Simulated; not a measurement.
# Lattice dynamics of Sb2O3 (Senarmontite, Fd-3m), part 2 of 2

Task: relax Sb2O3 (Senarmontite, Fd-3m), then find its harmonic phonons.

DFT PBEsol, scalar-relativistic, plane waves, PAW; PAW set soft_1.

So far. Step 4 (Tight relaxation): The largest force component left is 0.13 meV/Å and the pressure is 0.007 GPa, within the tolerances set. The cell now holds 16.91 Å³/atom. The relaxed cell has a = 11.059 Å (conventional setting).

### Step 5. Linear response at the zone centre

The zone centre is the only wavevector solved here; it holds the modes that light can see, as far as symmetry allows. No field response is asked.

input.yaml reads:

```yaml
crystal:
  lattice:
    - [0.0, 5.5293223837, 5.5293223837]
    - [5.5293223837, 0.0, 5.5293223837]
    - [5.5293223837, 5.5293223837, 0.0]
  atoms:
    - { symbol: Sb, position: [0.8831788094, 0.8831788094, 0.8831788094] }
    - { symbol: Sb, position: [0.8995364282, 0.3668211906, 0.3668211906] }
    - { symbol: Sb, position: [0.8831788094, 0.8831788094, 0.3504635718] }
    - { symbol: Sb, position: [0.3668211906, 0.8995364282, 0.3668211906] }
    - { symbol: Sb, position: [0.3504635718, 0.8831788094, 0.8831788094] }
    - { symbol: Sb, position: [0.3668211906, 0.3668211906, 0.3668211906] }
    - { symbol: Sb, position: [0.8831788094, 0.3504635718, 0.8831788094] }
    - { symbol: Sb, position: [0.3668211906, 0.3668211906, 0.8995364282] }
    - { symbol: O, position: [0.8094340578, 0.1905659422, 0.1905659422] }
    - { symbol: O, position: [0.4405659422, 0.0594340578, 0.4405659422] }
    - { symbol: O, position: [0.1905659422, 0.8094340578, 0.8094340578] }
    - { symbol: O, position: [0.0594340578, 0.4405659422, 0.0594340578] }
    - { symbol: O, position: [0.1905659422, 0.8094340578, 0.1905659422] }
    - { symbol: O, position: [0.4405659422, 0.4405659422, 0.0594340578] }
    - { symbol: O, position: [0.8094340578, 0.1905659422, 0.8094340578] }
    - { symbol: O, position: [0.0594340578, 0.0594340578, 0.4405659422] }
    - { symbol: O, position: [0.4405659422, 0.0594340578, 0.0594340578] }
    - { symbol: O, position: [0.1905659422, 0.1905659422, 0.8094340578] }
    - { symbol: O, position: [0.0594340578, 0.4405659422, 0.4405659422] }
    - { symbol: O, position: [0.8094340578, 0.8094340578, 0.1905659422] }
kpoints:
  mp_grid: { grid: [4, 4, 4] }
hamiltonian:
  xc: pbesol
  pseudopotentials: { kind: paw, paw: { folder: soft_1 }, xc_functional: pbe }
scf:
  occupations: { method: fixed }
output:
  eigenvalues: true
phonons:
  method: dfpt
```

Run with:

```sh
$ dft run input.yaml --threads 4 --pin off --max-ram 8192MiB --backend cpu --events-out ev --progress --plain --runs-dir out
```

Numbers of over 12 decimals in the logs are rounded to 6 here.

The log of the run:

```text
[...]
Crystal: 20 atoms, lattice volume = 338.100 Å³
Basis set: ecut = 420 eV, 6615 PW (Γ), exchange–correlation on 120×120×120 points (8 copies of the dense FFT grid, shifted against one another)
Bands: 116, of which v1, the nominal top of the filled ones, is band 96 counted from 1 (95 counted from 0)
Symmetry: 48 space group operations
k-points: 36 of 64 (irreducible under 1 space group operation, time reversal used)
[...]
SCF iter   1: F=—  HF=-57993.086463 eV  |F-HF|=—  |Δ(HF+E_count)|=         —  Δρ=5.18e-2  dr2=8.37e0  ethr=3.10e-3  ⟨swp⟩=4.0  Hψ=15891  notcnv=0  defer=565
[...]
SCF iter  11: F=-57991.185898 eV  HF=-57991.185898 eV  |F-HF|=2.18e-11  |Δ(HF+E_count)|=   1.99e-9  Δρ=1.18e-7  dr2=5.15e-11  ethr=1.00e-12  ⟨swp⟩=14.6  Hψ=30776  notcnv=0
SCF 1 converged in 11 iterations: F = -57991.185898 eV  dr2 = 5.15e-11
[...]
NSCF: frozen V_eff on 8 k-points
[...]
DFPT response loops at q = (0, 0, 0) (fractional): preconditioner auto → Resta (q_TF=auto, 2.483 Å⁻¹)  ε∞=4.5 (no band partly filled); β = 1.00, the filter's whole step (`scf.mixing.beta` (0.50) is not read by the response loops at its default; to damp them type it under 1.00, their step now; it binds the ground state too); Anderson in place of MSR1
SCF converged after 11 iterations
Free energy (F): -57991.185898 eV
[...]
Internal energy: -57991.185898 eV  (E = F + TS)
E sigma→0 (E₀):  -57991.185898 eV
Fermi energy:    7.053427 eV
[...]
--- Band table (eV; the first three rows and the last of 36) ---
  k-point 0: bands = [... 92 lower, 6.6885, 6.8069, 6.8069, 6.8069, 10.0211, 10.0211, 10.0211, 10.7233, ... 16 higher]
  k-point 1: bands = [... 92 lower, 6.7574, 6.7574, 6.9508, 6.9508, 10.2790, 10.4053, 10.4053, 10.9465, ... 16 higher]
  k-point 2: bands = [... 92 lower, 6.8324, 6.8324, 7.0534, 7.0534, 10.5722, 10.7795, 10.7795, 11.3924, ... 16 higher]
  k-point 35: bands = [... 92 lower, 6.8324, 6.8324, 7.0534, 7.0534, 10.5722, 10.7795, 10.7795, 11.3924, ... 16 higher]
--- Phonons (Γ-DFPT): 3 representative perturbations + reference (Σ response iterations 21) ---
  ASR residual: 3.543e-5 → 0.000e0 eV/Å²; symmetrization residual: 7.614e-6 eV/Å²
  ASR residual per site (eV/Å²): 3.54e-5 3.54e-5 3.54e-5 3.54e-5 3.54e-5 3.54e-5 3.54e-5 3.54e-5 1.52e-5 1.52e-5 1.52e-5 1.52e-5 1.52e-5 1.52e-5 1.52e-5 1.52e-5 1.52e-5 1.52e-5 1.52e-5 1.52e-5
  Γ frequencies (cm⁻¹): 0.00 0.00 0.00 55.74 55.74 55.74 67.49 67.49 67.49 84.79 84.79 84.79 111.21 111.21 129.41 129.41 165.13 165.13 165.13 169.00 169.00 169.00 180.19 180.19 180.19 214.23 214.23 214.23 238.32 265.98 273.13 273.13 273.13 306.01 306.01 343.13 343.13 343.13 348.99 348.99 350.39 350.39 350.39 356.38 356.38 356.38 423.51 428.61 558.51 558.51 558.51 579.93 579.93 579.93 670.41 670.41 670.41 677.16 677.16 677.16
  non-analytic LO–TO correction: not included (Born effective charges unavailable; polar crystals: no LO–TO splitting at Γ)
```

It took 7.5 min on 4 threads of Intel Xeon at 2.50GHz (Skylake/Cascade Lake), shared host; peak memory 5 GiB; 25 min of CPU time.

In the SCF lines HF is the Harris–Foulkes energy and dr2 the Hartree energy of the density residual, in eV; the loop may stop once dr2 is under the threshold and the program's other checks hold. Hψ counts applications of the Hamiltonian.

This step gave:

- sum-rule residual before enforcement: 3.54e-5 eV/Å²
- point group: m-3m
- highest optical mode at the zone centre (no LO-TO term): 677.2 cm⁻¹
- lowest optical zone-centre mode: 55.74 cm⁻¹

Without the LO-TO term. Patterns of degenerate modes are one choice out of their space. Modes at Γ, with each element's share of the kinetic energy; the lowest 24 and highest 6 of 60:

```tsv
mode	frequency (cm⁻¹)	symmetry	Sb %	O %
1	0.0	acoustic	84	16
2	0.0	acoustic	84	16
3	0.0	acoustic	84	16
4	55.7	T1g	90	10
5	55.7	T1g	90	10
6	55.7	T1g	90	10
7	67.5	T2u	92	8
8	67.5	T2u	92	8
9	67.5	T2u	92	8
10	84.8	T2g	89	11
11	84.8	T2g	89	11
12	84.8	T2g	89	11
13	111.2	Eg	81	19
14	111.2	Eg	81	19
15	129.4	Eu	58	42
16	129.4	Eu	58	42
17	165.1	T1g	4	96
18	165.1	T1g	4	96
19	165.1	T1g	4	96
20	169.0	T1u	85	15
21	169.0	T1u	85	15
22	169.0	T1u	85	15
23	180.2	T2g	71	29
24	180.2	T2g	71	29
55	670.4	T2g	6	94
56	670.4	T2g	6	94
57	670.4	T2g	6	94
58	677.2	T1u	6	94
59	677.2	T1u	6	94
60	677.2	T1u	6	94
```

Displacements in mode 5 (55.7 cm⁻¹), the largest set to 1:
```
Sb1 -0.64  0.34  0.30
Sb2 -0.64 -1.00  0.36
Sb3  0.70 -1.00 -0.30
Sb4  0.70  0.34 -0.36
Sb5  0.64  1.00 -0.36
Sb6  0.64 -0.34 -0.30
Sb7 -0.70 -0.34  0.36
Sb8 -0.70  1.00  0.30
O9   0.00 -0.08  0.86
O10 -0.38  0.00  0.83
O11  0.00  0.00  0.86
O12 -0.47  0.00  0.88
O13  0.47  0.00 -0.88
O14  0.43 -0.02  0.00
O15  0.38  0.00 -0.83
O16  0.43 -0.06  0.00
```

Displacements in mode 25 (180.2 cm⁻¹), the largest set to 1:
```
Sb1 -0.70 -0.28 -0.29
Sb2 -0.69  0.34  0.36
Sb3 -0.02  0.40  0.35
Sb4 -0.01 -0.33 -0.41
Sb5  0.69 -0.34 -0.36
Sb6  0.70  0.28  0.29
Sb7  0.01  0.33  0.41
Sb8  0.02 -0.40 -0.35
O9  -0.09  0.72  0.72
O10  0.46 -1.00 -0.31
O11 -0.09 -0.14 -0.18
O12 -0.41 -1.00 -0.23
O13  0.41  1.00  0.23
O14  0.48 -0.32 -0.95
O15 -0.46  1.00  0.31
O16 -0.43 -0.25 -0.95
```

Before it was imposed, the acoustic sum rule was missed by 3.5e-5 eV/Å². Small misses are needed for a sound result but don't prove that mesh and cutoff are converged. The lowest optical mode is real, 55.7 cm⁻¹.

### Step 6. What came out

* space group after relaxation (within 0.01 Å): Fd-3m
* volume per atom: 16.9 Å³
* gap on the k-mesh: 2.97 eV
* highest optical mode at the zone centre (no LO-TO term): 677 cm⁻¹
* lowest optical zone-centre mode: 55.7 cm⁻¹
* imaginary modes at Γ (the only wavevector solved): none

In words: The structure is stable against zone-centre distortions, since no mode there is imaginary; other wavevectors were not solved, so zone-boundary instabilities are untested. Without the field, the optical modes at Γ span 56 to 677 cm⁻¹. No dispersion was computed. The highest mode in this list at Γ, 677.2 cm⁻¹, is mostly motion of O (94 % of the kinetic energy). Spin-orbit coupling is left out, which can matter for the heavy elements here. The PAW files were made for PBE and serve the other functionals too. These are harmonic frequencies at zero temperature: anharmonic shifts, linewidths and thermal expansion are left out.

[Logs are printed without paths, hosts, clocks, repeated set-up lines and the standing remarks that a program may print on its own settings, such as how far it seeks lower states.]

[Hosts, paths, dates, database ids (printed as entryN), source tags and the programs' standing remarks are cut or masked in the printed files.]
